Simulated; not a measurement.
**Effective band structure of ZnCu2SnS4**

Wanted: the spectral function A(k,E) of ZnCu2SnS4 along the parent's path. Spin–orbit coupling is left out of the bands unless a step names it.

Calculated with an electronic-structure code; DFT, PBEsol, plane-wave PAW, default files, scalar-relativistic.

**1. The starting structure**

Symmetry: I-4, No. 82, tetragonal system. The conventional cell has a = 5.434 Å, b = 5.434 Å, c = 10.850 Å, α = 90.00°, β = 90.00°, γ = 90.00°. Sn has 4 S at 2.41 Å nearest. Zn has 4 S at 2.33 Å nearest. Nearest to Cu lie 4 S at 2.33 Å. S has 1 Zn at 2.33 Å and 2 Cu at 2.33 Å and 1 Sn at 2.41 Å nearest. Farther neighbours and most contacts between anions are not listed.

**2. Unfolding onto the small cell**

The supercell folds the bands of 4 small cells together. Projecting each state on the small cell's wave vectors undoes that and gives the initial-state part of what angle-resolved photoemission maps, without matrix elements.

File input.yaml:

```yaml
crystal:
  lattice:
    - [-2.7171, 2.7171, 5.4248]
    - [2.7171, -2.7171, 5.4248]
    - [2.7171, 2.7171, -5.4248]
  atoms:
    - { symbol: Sn, position: [0.5, 0.5, 0.0] }
    - { symbol: Zn, position: [0.25, 0.75, 0.5] }
    - { symbol: Cu, position: [0.75, 0.25, 0.5] }
    - { symbol: Cu, position: [0.0, 0.0, 0.0] }
    - { symbol: S, position: [0.62799, 0.62839, 0.5128] }
    - { symbol: S, position: [0.88481, 0.37201, 0.0004] }
    - { symbol: S, position: [0.11559, 0.11519, 0.4872] }
    - { symbol: S, position: [0.37161, 0.88441, 0.9996] }
kpoints:
  mp_grid: { grid: [6, 6, 6] }
  band_path:
    path:
      - [[0.0, 0.0, 0.0], [0.0, 0.0, 0.5], [0.25, 0.25, 0.25], [0.0, 0.5, 0.0], [0.0, 0.0, 0.0], [0.5, 0.5, -0.5], [0.312717, 0.687283, -0.312717]]
      - [[-0.312717, 0.312717, 0.312717], [0.0, 0.0, 0.0]]
      - [[0.0, 0.0, 0.5], [-0.125434, 0.125434, 0.5]]
      - [[0.5, 0.5, -0.125434], [0.5, 0.5, -0.5]]
    npoints: 5
scf:
  occupations: { method: fermi_dirac, width: 0.02 }
  n_extra_bands: 10
hamiltonian:
  xc: pbesol
  pseudopotentials: { kind: paw }
output:
  forces: true
  stress: true
  dos:
    projected: true
    de: 0.05
    e_range: [-30, 12]
    nscf_kmesh: { grid: [10, 10, 10] }
  fatbands: true
  eigenstates:
    kpoints:
      - [0.0, 0.0, 0.0]
      - [0.04169067, -0.04169067, 0.04169067]
      - [0.08338133, -0.08338133, 0.08338133]
      - [0.125072, -0.125072, 0.125072]
      - [0.16676267, -0.16676267, 0.16676267]
      - [0.20845333, -0.20845333, 0.20845333]
      # [... 46 more points ...]
      - [0.41690633, -0.416907, -0.41633]
      - [0.45859717, -0.4585975, -0.458021]
    e_range: [-7.0, 6.0]
    unfold: { supercell_matrix: [[2, 0, -1], [0, 2, -1], [-1, -1, 2]] }
```

On the command line:

```bash
$ dft run input.yaml --threads 4 --pin off --max-ram 8192MiB --backend cpu --events-out ev --progress --plain --runs-dir out
```

Numbers of over 12 decimals in the logs are rounded to 6 here.

Output:

```text
scf.n_extra_bands = 10 over 44 filled bands (N_el = 88.0): the run solves 54 bands
Engine: dft, x86_64-unknown-linux-gnu
Pseudopotentials: kind: paw
Pseudopotential: Sn, paw, valence charge 14, recommended cutoff 420 eV (normal), Sn.paw
Pseudopotential: Zn, paw, valence charge 12, recommended cutoff 420 eV (normal), Zn.paw
Pseudopotential: Cu, paw, valence charge 19, recommended cutoff 420 eV (normal), Cu.paw
Pseudopotential: S, paw, valence charge 6, recommended cutoff 420 eV (normal), S.paw
Functional definition: PBEsol
  exchange = pbesol_x
  correlation = pbesol_c
Crystal: 8 atoms, lattice volume = 160.197 Å³
Basis set: ecut = 420 eV, 3083 PW (Γ), exchange–correlation on 90×90×90 points (8 copies of the dense FFT grid, shifted against one another)
Bands: 54, of which v1, the nominal top of the filled ones, is band 44 counted from 1 (43 counted from 0)
Symmetry: 4 space group operations
Space group: I-4 (ITA 82), of the structure as read, at distance tolerance 5.4e-5 Å
k-points: 36 of 216 (time reversal used)
Non-local potential: Sn, projectors of the file, l = 0: 2, l = 1: 2, l = 2: 2, l = 3: 2
Non-local potential: Zn, projectors of the file, l = 0: 2, l = 1: 2, l = 2: 3, l = 3: 1
Non-local potential: Cu, projectors of the file, l = 0: 3, l = 1: 2, l = 2: 3, l = 3: 1
Non-local potential: S, projectors of the file, l = 0: 2, l = 1: 2, l = 2: 2
PAW form: soft (Blöchl's): semilocal exchange-correlation on the pseudo side does not see the compensation charge
PAW frozen core: Sn, regenerated for the run's functional, and the local potential with it (the file was generated under x = pbe(κ = 0.804, μ = 0.219515), c = pbe(β = 0.066725))
PAW frozen core: Zn, regenerated for the run's functional, and the local potential with it (the file was generated under x = pbe(κ = 0.804, μ = 0.219515), c = pbe(β = 0.066725))
PAW frozen core: Cu, regenerated for the run's functional, and the local potential with it (the file was generated under x = pbe(κ = 0.804, μ = 0.219515), c = pbe(β = 0.066725))
PAW frozen core: S, regenerated for the run's functional, and the local potential with it (the file was generated under x = pbe(κ = 0.804, μ = 0.219515), c = pbe(β = 0.066725))
PAW one-centre angular grid: Sn, 590 points (default); XC on 64 Gauss nodes
PAW one-centre angular grid: Zn, 590 points (default); XC on 64 Gauss nodes
PAW one-centre angular grid: Cu, 590 points (default); XC on 64 Gauss nodes
PAW one-centre angular grid: S, 110 points (default); XC on 64 Gauss nodes
Initial density: superposition of atomic densities (neutral atoms: chi_scale 0, normalization atom), corrected by the library's trained network
Initial wavefunctions: pseudopotential atomic-orbital guess
Functional: x = pbesol(κ = 0.804, μ = 0.123457), c = pbesol(β = 0.046)
SCF iter   1: F=—  HF=-25951.561249 eV  |F-HF|=—  |Δ(HF+E_count)|=         —  Δρ=9.11e-3  dr2=1.02e-1  ethr=1.77e-3  ⟨swp⟩=7.0  Hψ=8352  notcnv=0  defer=7
preconditioner: auto → Resta (q_TF=auto, 2.469 Å⁻¹)  ε∞=5.7  [insulator: Δε(μ)=0.154 eV  Ē_g=11.450 eV  σ=0.020 eV  W_gap=0.96  n_scr=36 (ndim 8)  ℏωp=24.9 eV  f_vac=0.037  D(μ)=0.02/eV (n_scr^D=0)  ε∞_Penn≈5.7]
SCF iter   2: F=—  HF=-25951.555395 eV  |F-HF|=—  |Δ(HF+E_count)|=   5.85e-3  Δρ=8.18e-3  dr2=7.62e-2  ethr=1.15e-4  ⟨swp⟩=2.6  Hψ=4089  notcnv=0  defer=159
SCF iter   3: F=—  HF=-25951.539227 eV  |F-HF|=—  |Δ(HF+E_count)|=   1.62e-2  Δρ=2.58e-3  dr2=1.01e-2  ethr=8.66e-5  ⟨swp⟩=2.0  Hψ=2554  notcnv=0  defer=159
SCF iter   4: F=—  HF=-25951.537066 eV  |F-HF|=—  |Δ(HF+E_count)|=   2.16e-3  Δρ=6.20e-4  dr2=6.87e-4  ethr=1.14e-5  ⟨swp⟩=2.1  Hψ=3057  notcnv=0  defer=157
SCF iter   5: F=—  HF=-25951.537001 eV  |F-HF|=—  |Δ(HF+E_count)|=   6.47e-5  Δρ=2.79e-4  dr2=1.36e-4  ethr=7.80e-7  ⟨swp⟩=2.1  Hψ=2529  notcnv=0  defer=157
SCF iter   6: F=—  HF=-25951.537055 eV  |F-HF|=—  |Δ(HF+E_count)|=   5.43e-5  Δρ=2.73e-4  dr2=8.33e-5  ethr=1.54e-7  ⟨swp⟩=2.0  Hψ=2748  notcnv=0  defer=157
SCF iter   7: F=—  HF=-25951.537096 eV  |F-HF|=—  |Δ(HF+E_count)|=   4.08e-5  Δρ=1.45e-4  dr2=2.21e-5  ethr=9.47e-8  ⟨swp⟩=2.0  Hψ=2355  notcnv=0  defer=157
SCF iter   8: F=—  HF=-25951.537096 eV  |F-HF|=—  |Δ(HF+E_count)|=   1.37e-7  Δρ=4.09e-5  dr2=1.86e-6  ethr=2.52e-8  ⟨swp⟩=2.0  Hψ=2155  notcnv=0  defer=157
SCF iter   9: F=—  HF=-25951.537097 eV  |F-HF|=—  |Δ(HF+E_count)|=   1.19e-6  Δρ=1.82e-5  dr2=4.83e-7  ethr=2.11e-9  ⟨swp⟩=2.0  Hψ=2590  notcnv=0  defer=157
SCF iter  10: F=-25951.537097 eV  HF=-25951.537097 eV  |F-HF|=8.18e-9  |Δ(HF+E_count)|=   2.36e-7  Δρ=3.84e-6  dr2=2.35e-8  ethr=1.14e-10  ⟨swp⟩=8.4  Hψ=8819  notcnv=0
SCF 1 converged in 10 iterations: F = -25951.537097 eV  dr2 = 2.35e-8
  greatest PAW one-centre occupation: 1.000 electrons in one spin orbital (limit 2), on the Cu atom at site 2 (counted from 0), in its partial waves of l = 0
NSCF: frozen V_eff on 49 k-points
NSCF: frozen V_eff on 144 k-points
[...]
SCF converged after 10 iterations
Free energy (F): -25951.537097 eV
Harris-Foulkes:  -25951.537097 eV  (|F-HF|=8.18e-9)
Internal energy: -25951.537089 eV  (E = F + TS)
E sigma→0 (E₀):  -25951.537093 eV
Entropy (-TS):   -0.000009 eV (-0.001 meV/atom)
Fermi energy:    8.039632 eV
--- Per-component energies (eV) ---
  E_band       = -1108.090493
  E_kinetic    = 1345.988206
  E_local      = -14948.562367  (includes V_loc(G=0)·N_el)
  E_nonlocal   = 1500.491544
  E_hartree    = 6710.442008
  E_xc         = -1073.467747
  E_vxc        = -724.863587  (∫ρ·V_xc dr)
  E_paw        = -11463.714669  (= ΣΔE_a)
  E_vpaw       = -1702.044541  (= ΣTr[D̂ρ^β])
  E_aug_tail   = 0.000157  (compensation charges beyond the density's cutoff)
  E_ewald      = -8024.456617
  E_core_change = 1.742396  (= ΣΔE_core)
  E_smearing   = -0.000009  (= −TS)
  E_closure    = -0.000000  (closes the sum)
  Σ components = -25951.537097   (vs F -25951.537097, Δ=0.00e0)
--- Forces (eV/Å), atoms counted from 1 ---
  atom   1  Sn    -0.00000000     0.00000000     0.00000000
  atom   2  Zn    -0.00000000    -0.00000000     0.00000000
  atom   3  Cu    -0.00000000     0.00000000     0.00000000
  atom   4  Cu    -0.00000000    -0.00000000     0.00000000
  atom   5  S      0.17182345     0.59792228    -0.21827601
  atom   6  S     -0.59792228     0.17182345     0.21827601
  atom   7  S     -0.17182345    -0.59792228    -0.21827601
  atom   8  S      0.59792228    -0.17182345     0.21827601
  max |Σ_I F_I| component: 1.11e-16 eV/Å
--- Stress (GPa, compression-positive) ---
       -1.632289       0.000000      -0.000000
       -0.000000      -1.632289      -0.000000
       -0.000000      -0.000000      -1.724994
  P = ⅓ Tr σ = -1.6632 GPa (-16.632 kbar)
--- Band table (eV; the first three rows and the last of 36) ---
  k-point 0: bands = [... 40 lower, 6.5283, 7.8438, 7.8438, 7.9243, 8.1536, 9.8572, 10.7570, 11.6642, ... 6 higher]
  k-point 1: bands = [... 40 lower, 6.6787, 7.0468, 7.6138, 7.7839, 9.0036, 10.4230, 11.1754, 11.5412, ... 6 higher]
  k-point 2: bands = [... 40 lower, 6.7835, 6.9576, 7.3074, 7.6244, 9.2094, 10.8398, 10.9967, 11.5648, ... 6 higher]
  k-point 35: bands = [... 40 lower, 6.7930, 6.8781, 7.0901, 7.0901, 9.4069, 9.8947, 9.8947, 10.2904, ... 6 higher]
```

Run time: 36 s. Hardware: 4 threads of Intel Xeon Platinum 8375C at 2.90GHz (Ice Lake), shared host; peak memory 1.2 GiB.

Reading the cycles: dr2 is the Hartree energy of the density residual (eV), the measure of convergence; HF is the Harris–Foulkes estimate of the energy, which meets the free energy F at convergence.

Numbers from this step:

```
free energy                                    : -25951.5371 eV
Fermi energy                                   : 8.040 eV
symmetry operations                            : 4
pressure                                       : -1.663 GPa
gap on the k-mesh                              : 0.2293 eV
zero of energy                                 : valence-band maximum
share of occupied states in no projected shell : 0.0094 of the occupied states in the window
gap on the path                                : 0.2293 eV
least direct gap on the path                   : 0.2293 eV
valence top on path                            : 0 eV
```

A(k,E), total over k along the path and E. Zero: valence-band maximum.

Ten even steps from '_' (0.01 eV⁻¹) to '@' (3.89 eV⁻¹), each cell a mean:
```
##::____________......::::::..--**++--......::........::____
________..____....____....________....____..__..::........__
::::......____..____....::::..::::..____________........____
__..::____......__..::......::..____..________....__..__....
____..::________::::________________......____..______....__
________----::==..________________________....__________::--
____........::..__________________________________________::
__::______________________..::..____::::..__________________
..____________________________..::::________..______________
@@::________________________..==@@##::______________________
::++==::..__________..::::--==--::--==++++==--..____________
__..--------==--::::::::::----..____::..::::--==--::....::==
::::------::..::==++==------::::::::::--::::--====++**++==..
::::::::::----::::--::::........::::::::::::....::......::--
____________________________________________________________
**++======--::::::..::--------++****++========--::....::::::
..::--::----::::::------::--==::....::::::::::==::::__..::::
____......::++==::..__..::....______......____..--------==++
______..::::....::::--::__....________..__________::====::..
________________..--::..::..____________..______..::::..____
________..........__....________________..____..::____......
__________________________________________......____________
```
Columns: k along the path (Å⁻¹) from 0 to 5.19 (not evenly spaced); rows upwards: E (eV) from -6.58 to 5.13.

Electronic bands along the path, in eV, zero at the valence-band maximum; v1 is the highest filled band, c1 the lowest empty one:

| point | v4 | v3 | v2 | v1 | c1 | c2 | c3 | c4 |
| --- | --- | --- | --- | --- | --- | --- | --- | --- |
| Γ | -1.40 | -0.08 | -0.08 | 0.00 | 0.23 | 1.93 | 2.83 | 3.74 |
| 0.60 of the way | -1.17 | -1.00 | -0.62 | -0.27 | 1.33 | 3.01 | 3.10 | 3.54 |
| X | -0.78 | -0.66 | -0.48 | -0.41 | 0.79 | 2.24 | 3.10 | 4.11 |
| 0.60 of the way | -0.77 | -0.72 | -0.52 | -0.52 | 0.97 | 2.55 | 3.03 | 3.71 |
| P | -0.76 | -0.75 | -0.58 | -0.53 | 1.06 | 2.81 | 2.98 | 3.40 |
| 0.40 of the way | -0.95 | -0.89 | -0.68 | -0.58 | 1.26 | 2.84 | 3.26 | 3.60 |
| N | -1.13 | -1.07 | -1.01 | -0.49 | 1.75 | 3.11 | 3.25 | 4.19 |
| 0.60 of the way | -1.31 | -0.76 | -0.38 | -0.15 | 1.11 | 2.51 | 3.04 | 3.44 |
| Γ | -1.40 | -0.08 | -0.08 | 0.00 | 0.23 | 1.93 | 2.83 | 3.74 |
| 0.40 of the way | -1.41 | -0.60 | -0.32 | -0.32 | 1.06 | 2.06 | 2.92 | 3.01 |
| M | -1.13 | -1.05 | -0.83 | -0.83 | 1.48 | 1.97 | 1.97 | 2.37 |
| 0.40 of the way | -1.14 | -0.94 | -0.89 | -0.75 | 1.53 | 2.04 | 2.25 | 2.71 |
| S | -1.27 | -1.06 | -0.67 | -0.54 | 1.67 | 2.40 | 3.09 | 3.84 |
| jump to S0 | -1.27 | -1.06 | -0.67 | -0.54 | 1.67 | 2.40 | 3.09 | 3.84 |
| 0.40 of the way | -1.23 | -0.88 | -0.71 | -0.46 | 1.65 | 3.02 | 3.27 | 3.55 |
| Γ | -1.40 | -0.08 | -0.08 | 0.00 | 0.23 | 1.93 | 2.83 | 3.74 |
| jump to X | -0.78 | -0.66 | -0.48 | -0.41 | 0.79 | 2.24 | 3.10 | 4.11 |
| 0.60 of the way | -0.79 | -0.68 | -0.56 | -0.49 | 0.88 | 2.32 | 3.29 | 4.06 |
| R | -0.81 | -0.71 | -0.65 | -0.58 | 1.02 | 2.45 | 3.52 | 3.85 |
| jump to G | -0.81 | -0.71 | -0.65 | -0.58 | 1.02 | 2.45 | 3.52 | 3.85 |
| 0.40 of the way | -0.89 | -0.88 | -0.81 | -0.78 | 1.45 | 2.59 | 2.81 | 3.29 |
| M | -1.13 | -1.05 | -0.83 | -0.83 | 1.48 | 1.97 | 1.97 | 2.37 |

Of the projections kept (Sn s, Sn p, Zn s, Zn d, Cu s, Cu d, S s, S p, not projected), the largest for each band there; the rest of the weight can lie on other orbitals:

| point | v4 | v3 | v2 | v1 | c1 | c2 | c3 | c4 |
| --- | --- | --- | --- | --- | --- | --- | --- | --- |
| Γ | Cu d 0.83 | S p 0.51 | S p 0.51 | S p 0.51 | S s 0.27 | Sn p 0.48 | S p 0.29 | Sn p 0.52 |
| X | Cu d 0.63 | Cu d 0.59 | Cu d 0.56 | Cu d 0.53 | S p 0.43 | Zn s 0.28 | Sn p 0.46 | not projected 0.32 |
| P | Cu d 0.59 | Cu d 0.58 | Cu d 0.60 | Cu d 0.57 | S p 0.51 | Zn s 0.38 | Sn p 0.46 | Sn p 0.33 |
| N | Cu d 0.74 | Cu d 0.70 | Cu d 0.70 | Cu d 0.56 | S p 0.55 | Sn p 0.49 | Sn p 0.43 | Sn p 0.40 |
| Γ | Cu d 0.83 | S p 0.51 | S p 0.51 | S p 0.51 | S s 0.27 | Sn p 0.48 | S p 0.29 | Sn p 0.52 |
| M | Cu d 0.59 | Cu d 0.77 | Cu d 0.63 | Cu d 0.63 | S p 0.53 | Sn p 0.47 | Sn p 0.47 | Sn p 0.60 |

Peaks of A(k,E) at the labelled points: for each region the eleven nearest the zero at most, each over 6 % of that point's highest, and the highest may be left out; weight and spread sum the levels within three half widths or 0.3 eV, so near peaks share levels. Peaks of the spectral function, the first 40 of 66 rows:

| point | weight on | E (eV) | A (1/eV) | weight near the peak | rms spread of levels (eV) |
| --- | --- | --- | --- | --- | --- |
| Γ | total | -4.48 | 0.772 | 0.177 | 0.037 |
| Γ | total | -3.7 | 1.085 | 0.156 | 0 |
| Γ | total | -3.2 | 9.98 | 1.616 | 0.007 |
| Γ | total | -2 | 1.695 | 0.674 | 0.111 |
| Γ | total | -1.8 | 2.586 | 0.746 | 0.144 |
| Γ | total | -1.56 | 0.745 | 0.723 | 0.188 |
| Γ | total | -1.4 | 1.741 | 0.333 | 0.068 |
| Γ | total | -0.08 | 11.21 | 2.313 | 0.038 |
| Γ | total | 0.24 | 5.29 | 1.529 | 0.115 |
| Γ | total | 2.84 | 0.837 | 0.127 | 0 |
| Γ | total | 3.74 | 4.235 | 0.667 | 0 |
| X | total | -3.66 | 2.468 | 0.768 | 0.12 |
| X | total | -3.42 | 2.876 | 1.198 | 0.181 |
| X | total | -3.2 | 2.858 | 0.841 | 0.103 |
| X | total | -2.16 | 1.74 | 0.512 | 0.135 |
| X | total | -1.84 | 2.979 | 0.779 | 0.054 |
| X | total | -1.14 | 3.834 | 0.79 | 0.043 |
| X | total | -0.84 | 2.5 | 0.924 | 0.133 |
| X | total | 1.48 | 1.665 | 0.256 | 0 |
| X | total | 1.98 | 5.758 | 0.909 | 0 |
| X | total | 3.24 | 2.4 | 0.415 | 0.038 |
| X | total | 4.1 | 1.947 | 0.319 | 0.008 |
| U | total | -1.94 | 1.522 | 1.133 | 0.085 |
| U | total | -1.72 | 4.448 | 1.347 | 0.121 |
| U | total | -1.52 | 1.923 | 1.267 | 0.158 |
| U | total | -1.42 | 1.612 | 0.903 | 0.155 |
| U | total | -1.24 | 0.842 | 0.854 | 0.242 |
| U | total | -0.96 | 2.419 | 0.585 | 0.159 |
| U | total | -0.72 | 0.959 | 0.498 | 0.11 |
| U | total | -0.2 | 0.696 | 0.108 | 0 |
| U | total | 1.4 | 1.022 | 0.158 | 0 |
| U | total | 2.66 | 4.57 | 0.742 | 0.046 |
| U | total | 2.96 | 0.451 | 0.781 | 0.08 |
| K | total | -3.1 | 1.155 | 0.236 | 0.04 |
| K | total | -1.9 | 3.085 | 1.222 | 0.079 |
| K | total | -1.8 | 4.83 | 1.634 | 0.129 |
| K | total | -1.68 | 2.471 | 1.634 | 0.129 |
| K | total | -1.56 | 3.167 | 1.647 | 0.2 |
| K | total | -1.28 | 2.543 | 1.107 | 0.2 |
| K | total | -1.02 | 1.498 | 0.695 | 0.106 |

Edge weights, by row:

| state (among the solved points) | E (eV) | k1 | k2 | k3 | weight |
| --- | --- | --- | --- | --- | --- |
| valence top | 0 | 0 | 0 | 0 | 0.759 |
| valence top | 0 | 0.25 | 0.75 | 0.5 | 0.115 |
| valence top | 0 | 0.75 | 0.25 | 0.5 | 0.115 |
| valence top | 0 | 0.5 | 0.5 | 0 | 0.01 |
| conduction bottom | 0.229 | 0 | 0 | 0 | 0.77 |
| conduction bottom | 0.229 | 0.75 | 0.25 | 0.5 | 0.08 |
| conduction bottom | 0.229 | 0.25 | 0.75 | 0.5 | 0.08 |
| conduction bottom | 0.229 | 0.5 | 0.5 | 0 | 0.07 |

The DOS has structure finer than the step of the table below, so its rows give means over 1 eV, whole bins alone (the curve runs from -23.7 to 4.89 eV). Peaks (eV: height): total -22.2: 60, -7.1: 36.9, -3.2: 19.1, -1.8: 28.3; Cu 3d -3.2: 5.72, -1.8: 26.7, -1.4: 10.9, -1.0: 7.83; S 3p -5.8: 4.92, -4.1: 7.05, -3.7: 10.7, -3.2: 11.8; Zn 3d -7.1: 33.5; Sn 5p -13.1: 1.10, -4.3: 0.777, 3.2: 3.04, 4.6: 0.496.

* holds the states left over by the projection beside any projected weight of its own, shared among the starred shells. DOS against E, zero at the valence-band maximum; means over each step; 7 of 12 lines; values in states/eV/cell:

| E (eV) | total | Cu 3d | S 3p | Zn 3d | Sn 5p | Sn 5s | Cu 4s |
| --- | --- | --- | --- | --- | --- | --- | --- |
| -23 | 0 | 0 | 0 | 0 | 0 | 0 | 0 |
| -22 | 10.00 | 2.3e-4 | 0.0354 | 5.1e-5 | 9.5e-4 | 0 | 9.3e-4 |
| -21 | 0 | 0 | 0 | 0 | 0 | 0 | 0 |
| -20 | 0 | 0 | 0 | 0 | 0 | 0 | 0 |
| -19 | 0 | 0 | 0 | 0 | 0 | 0 | 0 |
| -18 | 0 | 0 | 0 | 0 | 0 | 0 | 0 |
| -17 | 0 | 0 | 0 | 0 | 0 | 0 | 0 |
| -16 | 0 | 0 | 0 | 0 | 0 | 0 | 0 |
| -15 | 0.0320 | 2.8e-5 | 3.7e-4 | 0 | 1.4e-4 | 0.00417 | 0.00549 |
| -14 | 2.23 | 0.0187 | 0.0477 | 0.0111 | 0.0448 | 0.310 | 0.155 |
| -13 | 5.74 | 0.0828 | 0.0199 | 0.0653 | 0.494 | 0.0321 | 0.205 |
| -12 | 0 | 0 | 0 | 0 | 0 | 0 | 0 |
| -11 | 0 | 0 | 0 | 0 | 0 | 0 | 0 |
| -10 | 0 | 0 | 0 | 0 | 0 | 0 | 0 |
| -9 | 0 | 0 | 0 | 0 | 0 | 0 | 0 |
| -8 | 2.00 | 0.0268 | 0.742 | 0.327 | 0.00231 | 0.668 | 0.0148 |
| -7 | 10.0 | 0.0325 | 0.731 | 8.88 | 0.0626 | 0.116 | 0.0527 |
| -6 | 2.67 | 0.0935 | 1.68 | 0.0641 | 0.215 | 0.00795 | 0.150 |
| -5 | 4.57 | 0.339 | 3.05 | 0.163 | 0.439 | 0.0103 | 0.382 |
| -4 | 8.69 | 1.81 | 5.91 | 0.128 | 0.422 | 0.0107 | 0.161 |
| -3 | 6.08 | 1.73 | 3.81 | 0.276 | 0.0485 | 0.0108 | 0.0353 |
| -2 | 8.76 | 8.05 | 0.368 | 0.0123 | 0.0902 | 0.0496 | 0.0251 |
| -1 | 9.54 | 6.56 | 2.28 | 0.0334 | 0.128 | 0.0442 | 0.0362 |
| 0 | 1.70 | 0.879 | 0.720 | 0.0110 | 0.0176 | 0.00463 | 0.00358 |
| 1 | 1.45 | 0.0767 | 0.692 | 0.00336 | 0.0181 | 0.416 | 0.0476 |
| 2 | 1.11 | 0.0420 | 0.355 | 0.00242 | 0.247 | 0.174 | 0.0171 |
| 3 | 4.62 | 0.0822 | 0.755 | 0.00505 | 1.67 | 0.0327 | 0.261 |
| 4 | 3.60 | 0.0413 | 0.706 | 0.00298 | 0.781 | 0.0243 | 0.412 |

(Part 1 of 2 ends here.)

[Logs are printed without paths, hosts, clocks, repeated set-up lines and the standing remarks that a program may print on its own settings, such as how far it seeks lower states.]

[Hosts, paths, dates, database ids (printed as entryN), source tags and the programs' standing remarks are cut or masked in the printed files.]

[Maps of the electrostatic potential energy from the program leave out the sawtooth potential of an applied field or a dipole correction, so their vacuum need not be flat; work functions include it.]
